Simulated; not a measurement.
**BeS (F-43m): birefringence under uniaxial strain**

Cubic BeS (F-43m) is strained along the cube axis z = [001] with x and y held fixed, and the static electronic response is computed along x and z.

Cell: a, b, c = 3.429, 3.429, 3.429 Å (primitive vectors), 2 atoms.

Method: PBEsol, independent particles, k-mesh 8×8×8 with interpolation inside its cells, Gaussian parameter 0.1 eV.

Launch of the response step: `dft run input.yaml --threads 4 --pin off --max-ram 8192MiB --backend cpu --events-out ev --progress --plain --runs-dir out`. The series took 45 s in all, on 4 threads of Intel(R) Xeon(R) Processor @ 2.50GHz (Skylake/Cascade Lake), on a shared host.

| strain along z (%) | ε∞ along x | ε∞ along z | ε_z − ε_x |
| --- | --- | --- | --- |
| -2.0 | 5.9452 | 5.8641 | -0.0811 |
| -1.0 | 5.9098 | 5.8693 | -0.0405 |
| +0.0 | 5.8765 | 5.8765 | +0.0000 |
| +1.0 | ? | ? | ? |
| +2.0 | 5.8155 | 5.8967 | +0.0813 |
| +3.0 | 5.7876 | 5.9097 | +0.1221 |

To first order the splitting is linear in the strain, ε_z − ε_x = −ε² (p₁₁ − p₁₂) · strain.

Working, on the rows shown:

| x = strain | y = ε_z − ε_x |
| --- | --- |
| -0.02 | -0.0811 |
| -0.01 | -0.0405 |
| 0 | 0 |
| 0.02 | 0.0813 |
| 0.03 | 0.1221 |

Means: x̄ = 0.004, ȳ = 0.01636. Σ(x − x̄)(y − ȳ) = 0.006989, Σ(x − x̄)² = 0.00172. Slope = 0.006989 / 0.00172 = 4.063; intercept = ȳ − slope · x̄ = 0.00010698. The line misses the rows shown by at most 0.00011.

Problem. What does the fit predict for the withheld row, and how well does it do?

Solution. At x = 0.01 the line gives y = 0.04074. The run gave +0.0406, so the interpolation is off by 0.00014, 0.1 % of the range in the table.

Between the rows on either side of x = 0 the slope is (0.0406 − -0.0405) / (0.01 − (-0.01)) = 4.055. So p₁₁ − p₁₂ = −4.05 / 5.88² = -0.117, and 1 % of strain gives n_z − n_x = +0.0084. These are long-wavelength values at fixed fractional positions; over small gaps they hang strongly on the gap. The cell comes from an older database entry, whose edges can be off by a per cent or so. Excitons are left out and so are local fields; PBEsol gaps are as a rule too small.
